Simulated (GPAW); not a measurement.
**Near-edge structure at the Se K edge of MgSe (F-43m)**

Aim: the dependence of the Se K near-edge features of MgSe (F-43m) on volume.

Main program and level: GPAW 26.7.0; X-ray absorption from dipole matrix elements to empty bands, plane-wave PAW LDA.

## (1) The starting structure

It takes space group F-43m (No. 216, cubic). The conventional cell has a = 5.938 Å, b = 5.938 Å, c = 5.938 Å, α = 90.00°, β = 90.00°, γ = 90.00°. Nearest to Se lie 4 Mg at 2.57 Å. Nearest to Mg lie 4 Se at 2.57 Å. Farther neighbours and most contacts between anions are not listed.

Coordinates:

```xyz
2
Lattice="0.0000 2.9689 2.9689 2.9689 0.0000 2.9689 2.9689 2.9689 0.0000" Properties=species:S:1:pos:R:3 pbc="T T T"
Se    4.4534    4.4534    4.4534
Mg    0.0000    0.0000    0.0000
```

## (2) The field without a hole

A plain self-consistent run shows whether there is a gap, which decides the set-up of the core-hole run.

File scf.py:

```python
import numpy as np
from ase import Atoms
from ase.parallel import parprint, paropen
from gpaw import GPAW, PW, FermiDirac, Mixer, MixerDif, setup_paths
from gpaw.test import gen
setup_paths.insert(0, '.')
gen('Se', name='nch1s', xcname='LDA', corehole=(1, 0, 0), write_xml=True)
from gpaw.mpi import world
world.barrier()

atoms = Atoms('SeMg',
    cell=[[0, 2.96892769, 2.96892769],
     [2.96892769, 0, 2.96892769],
     [2.96892769, 2.96892769, 0]],
    scaled_positions=[[0.75, 0.75, 0.75],
     [0, 0, 0]],
    pbc=True)
atoms.calc = calc = GPAW(legacy_gpaw=True, mode=PW(430, force_complex_dtype=True), xc='LDA', setups={0: 'nch1s'},
    kpts={'size': (7, 7, 7), 'gamma': True}, occupations=FermiDirac(0.05),
    charge=0, mixer=Mixer(0.1, 5, 50), maxiter=150,
    convergence={'density': 0.0001, 'eigenstates': 1e-6}, txt='scf.txt')
energy = atoms.get_potential_energy() + calc.get_reference_energy()
ef = calc.get_fermi_level()
out = dict(energy=energy, fermi=ef, forces=atoms.get_forces().tolist())
parprint(f'all-electron energy {energy:.4f} eV, Fermi level {ef:.4f} eV')
ev = np.array([[calc.get_eigenvalues(k, s) for k in range(len(calc.get_ibz_k_points()))] for s in range(calc.get_number_of_spins())])
out['homo'], out['lumo'], out['counts'] = ev[ev < ef].max(), ev[ev > ef].min(), sorted(set((ev < ef).sum((0, 2)).tolist()))
out['filled'] = (ev[:, 0] < ef).sum(1).tolist()
import json
with paropen('out.json', 'w') as f:
    json.dump(out, f)
```

Started as:

```sh
$ OMP_NUM_THREADS=1 mpirun -n 4 gpaw python scf.py
```

Numbers of over 12 decimals in the logs are rounded to 6 here.

The program printed:

```text
Input parameters:
  convergence: {density: 0.0001,
                eigenstates: 1e-06}
  kpts: {gamma: True,
         size: (7, 7, 7)}
  maxiter: 150
  mixer: {backend: pulay,
          beta: 0.1,
          method: separate,
          nmaxold: 5,
          weight: 50}
  mode: {ecut: 430.0,
         force_complex_dtype: True,
         name: pw}
  occupations: {fixmagmom: False,
                name: fermi-dirac,
                width: 0.05}
  setups: {0: nch1s}

Initialize ...

[... PAW data sets ...]

Reference energy: -71444.403651  # eV

Spin-paired calculation

[... convergence settings ...]
Symmetries present (total): 24
  [... symmetry matrices ...]

343 k-points: 7 x 7 x 7 Monkhorst-Pack grid
20 k-points in the irreducible part of the Brillouin zone
       k-points in crystal coordinates                weights
   0:     0.00000000    0.00000000    0.00000000          1/343
   1:     0.14285714    0.14285714    0.00000000          6/343
   2:     0.14285714    0.14285714    0.14285714          8/343
   3:     0.28571429    0.14285714    0.14285714         12/343
   4:     0.28571429    0.28571429    0.00000000          6/343
   5:     0.28571429    0.28571429    0.14285714         24/343
   6:     0.28571429    0.28571429    0.28571429          8/343
   7:     0.42857143   -0.28571429   -0.28571429         12/343
   8:     0.42857143    0.28571429   -0.42857143         48/343
   9:     0.42857143    0.28571429   -0.28571429         24/343
          ...
  19:     0.42857143    0.42857143    0.42857143          8/343

Wave functions: Plane wave expansion
  Cutoff energy: 430.000 eV
  Number of coefficients (min, max): 1046, 1073
  Pulay-stress correction: 0.000000 eV/Ang^3 (de/decut=0.000000)
  Using FFTW library
  Wavefunction extrapolation:
    Improved wavefunction reuse through dual PAW basis

Occupation numbers: Fermi-Dirac:
  width: 0.0500  # eV

Eigensolver
   Davidson(niter=2)

Densities:
  Coarse grid: 21*21*21 grid
  Fine grid: 42*42*42 grid
  Total Charge: 0.000000

Density mixing:
  Method: separate
  Backend: pulay
  Linear mixing parameter: 0.1
  old densities: 5
  Width of damping distribution: 1.1
  Damping of long wavelength oscillations: 50

[... Hamiltonian set-up ...]
Number of atoms: 2
Number of atomic orbitals: 12
Number of bands in calculation: 12
Number of valence electrons: 16
Bands to converge: occupied

... initialized

Initializing position-dependent things.

Density initialized from atomic densities
Creating initial wave functions:
  12 bands from LCAO basis set

                     Se

       Mg

Atomic positions and initial magnetic moments

Positions:
   0 Se     4.453392    4.453392    4.453392    ( 0.0000,  0.0000,  0.0000)
   1 Mg     0.000000    0.000000    0.000000    ( 0.0000,  0.0000,  0.0000)

Unit cell:
           periodic     x           y           z      points  spacing
  1. axis:    yes    0.000000    2.968928    2.968928    21     0.1632
  2. axis:    yes    2.968928    0.000000    2.968928    21     0.1632
  3. axis:    yes    2.968928    2.968928    0.000000    21     0.1632

  Lengths:   4.198698   4.198698   4.198698
  Angles:   60.000000  60.000000  60.000000

Effective grid spacing dv^(1/3) = 0.1781

iter:   1    -8.799699
iter:   2    -8.688584   -1.11  -1.11
iter:   3    -8.490610   -1.27  -1.19
iter:   4    -8.489193   -2.20  -1.58
iter:   5    -8.487245c  -2.85  -1.76
iter:   6    -8.486891c  -3.49  -2.67
iter:   7    -8.486959c  -4.41  -3.10
iter:   8    -8.486828c  -4.85  -2.92
iter:   9    -8.486828c  -5.70  -3.81
iter:  10    -8.486830c  -6.09c -3.76
iter:  11    -8.486828c  -6.57c -3.91
iter:  12    -8.486828c  -7.02c -4.45c

Converged after 12 iterations.

Dipole moment: (3.163882, 3.163882, 3.163882) |e|*Ang

Energy contributions relative to reference atoms: (reference = -71444.403651)

Kinetic:         +9.754949
Potential:       -8.809240
External:        +0.000000
XC:              -9.315461
Entropy (-ST):   -0.000000
Local:           -0.117076
SIC:             +0.000000
--------------------------
Free energy:     -8.486828
Extrapolated:    -8.486828

Showing only first 2 kpts
 Kpt  Band  Eigenvalues  Occupancy
  0     6      1.78633    2.00000
  0     7      1.78633    2.00000
  0     8      4.19863    0.00000
  0     9      8.80265    0.00000

  1     6      1.52785    2.00000
  1     7      1.52785    2.00000
  1     8      5.46537    0.00000
  1     9      8.06037    0.00000

Fermi level: 2.77954

Gap: 2.412 eV
Transition (v -> c):
  (s=0, k=0, n=7, [0.00, 0.00, 0.00]) -> (s=0, k=0, n=8, [0.00, 0.00, 0.00])
No difference between direct/indirect transitions

Forces in eV/Ang:
  0 Se    0.00000   -0.00000   -0.00000
  1 Mg   -0.00000   -0.00000   -0.00000
Scalar-relativistic atomic LDA calculation for Se (Selenium, Z=34)
Core hole in 1s state (1s occupation: 2.0)
600 radial gridpoints.
|------------------------------------------------|
|------------------------------------------------|
[... the atom generator's iteration count ...]

Energy contributions:
-------------------------
Kinetic:    +2473.673807
XC:           -84.568572
Potential:  -4815.191637
-------------------------
Total:      -2426.086403

state      eigenvalue         ekin         rmax
-----------------------------------------------
1s^2.0 :  -458.454063   585.610500        0.029
2s^2.0 :   -58.944272   113.958427        0.165
2p^6.0 :   -51.926385   111.024402        0.132
3s^2.0 :    -7.811225    26.858720        0.503
3p^6.0 :    -5.612216    24.321149        0.500
3d^10.0:    -1.962010    19.216000        0.451
4s^2.0 :    -0.642093     3.714776        1.502
4p^4.0 :    -0.244602     2.288913        1.798
-----------------------------------------------
(units: Bohr and Hartree)

Generating PAW setup
Kinetic energy of the core from tauc = 2487.595922
Cutoffs:
rc(s)=1.600
rc(p)=1.900
rc(d)=1.600
rc(vbar)=1.440
rc(comp)=1.600
rc(nct)=1.900

Kinetic energy of the core states: 2457.088603
Charge: 0.0
Core electrons: 28.0
Valence electrons: 6.0
Pseudo-core charge: 1.089569
Shape function alpha=3.906
Pseudo-electron charge 7.390631
state    eigenvalue         norm
--------------------------------
4s(2) :    -0.642093     1.095786
*s    :     0.357907
4p(4) :    -0.244602     1.027373
*p    :     0.755398
*d    :     0.000000
--------------------------------

Diagonalizing with gridspacing h=0.050

state   all-electron     PAW
-------------------------------
4s:      -0.642093    -0.642657
4p:      -0.244602    -0.244988
*d:                    0.040490
*f:                    0.073581
-------------------------------
all-electron energy -71452.8905 eV, Fermi level 2.7795 eV
```

Wall time 5 s (4 MPI ranks of Arm Neoverse V1, shared host); peak memory 0.16 GiB; 19 s of CPU time.

The mesh shows a gap of 2.41 eV, so the hole is first treated in a charged cell, without the excited electron.

## (3) Supercell without a hole, the energy reference

The photon energy needs a difference of total energies, so the cell and mesh of the coming hole run are first run without a hole.

Edit scf.py of step 2 so:

```diff
@@ -10,11 +10,17 @@
 
-atoms = Atoms('SeMg',
-    cell=[[0, 2.96892769, 2.96892769],
-     [2.96892769, 0, 2.96892769],
-     [2.96892769, 2.96892769, 0]],
+atoms = Atoms('Se4Mg4',
+    cell=[[0, 0, 5.93785539],
+     [5.93785539, 0, 0],
+     [0, 5.93785539, 0]],
     scaled_positions=[[0.75, 0.75, 0.75],
-     [0, 0, 0]],
+     [0.75, 0.25, 0.25],
+     [0.25, 0.25, 0.75],
+     [0.25, 0.75, 0.25],
+     [0, 0, 0],
+     [0, 0.5, 0.5],
+     [0.5, 0.5, 0],
+     [0.5, 0, 0.5]],
     pbc=True)
 atoms.calc = calc = GPAW(legacy_gpaw=True, mode=PW(430, force_complex_dtype=True), xc='LDA', setups={0: 'nch1s'},
-    kpts={'size': (7, 7, 7), 'gamma': True}, occupations=FermiDirac(0.05),
+    kpts={'size': (3, 3, 3), 'gamma': True}, occupations=FermiDirac(0.02),
     charge=0, mixer=Mixer(0.1, 5, 50), maxiter=150,
```

The program printed:

```text
Input parameters:
  convergence: {density: 0.0001,
                eigenstates: 1e-06}
  kpts: {gamma: True,
         size: (3, 3, 3)}
  maxiter: 150
  mixer: {backend: pulay,
          beta: 0.1,
          method: separate,
          nmaxold: 5,
          weight: 50}
  mode: {ecut: 430.0,
         force_complex_dtype: True,
         name: pw}
  occupations: {fixmagmom: False,
                name: fermi-dirac,
[...]
4s(2) :    -0.642093     1.095786
*s    :     0.357907
4p(4) :    -0.244602     1.027373
*p    :     0.755398
*d    :     0.000000
--------------------------------

Diagonalizing with gridspacing h=0.050

state   all-electron     PAW
-------------------------------
4s:      -0.642093    -0.642657
4p:      -0.244602    -0.244988
*d:                    0.040490
*f:                    0.073581
-------------------------------
all-electron energy -285811.5562 eV, Fermi level 2.4795 eV
[key lines of the parts left out:]
Converged after 13 iterations.
Dipole moment: (-0.000010, -0.000010, -0.000010) |e|*Ang
Free energy:    -33.941608
Fermi level: 2.47954
```

Elapsed: 9.7 s, on 4 MPI ranks; peak memory 0.2 GiB; 39 s of CPU time.

Reference energy: -285811.556 eV with the cores included.

(Continued in part 2 of 3.)

[Banner, clock and machine lines of the logs are left out without a mark of their own.]

[Logs are printed without paths, hosts, clocks, repeated set-up lines and the standing remarks that a program may print on its own settings, such as how far it seeks lower states.]

[Hosts, paths, dates, database ids (printed as entryN), source tags and the programs' standing remarks are cut or masked in the printed files.]

[Lists of maxima count a maximum above −3 eV only where it reaches 4 % of the highest in the window and stands out from its surroundings by 2 % of it (1.5 % where it reaches 55 %); shoulders and weaker maxima are passed over, and of the rest the first, up to two pre-edge ones and the few strongest are named.]
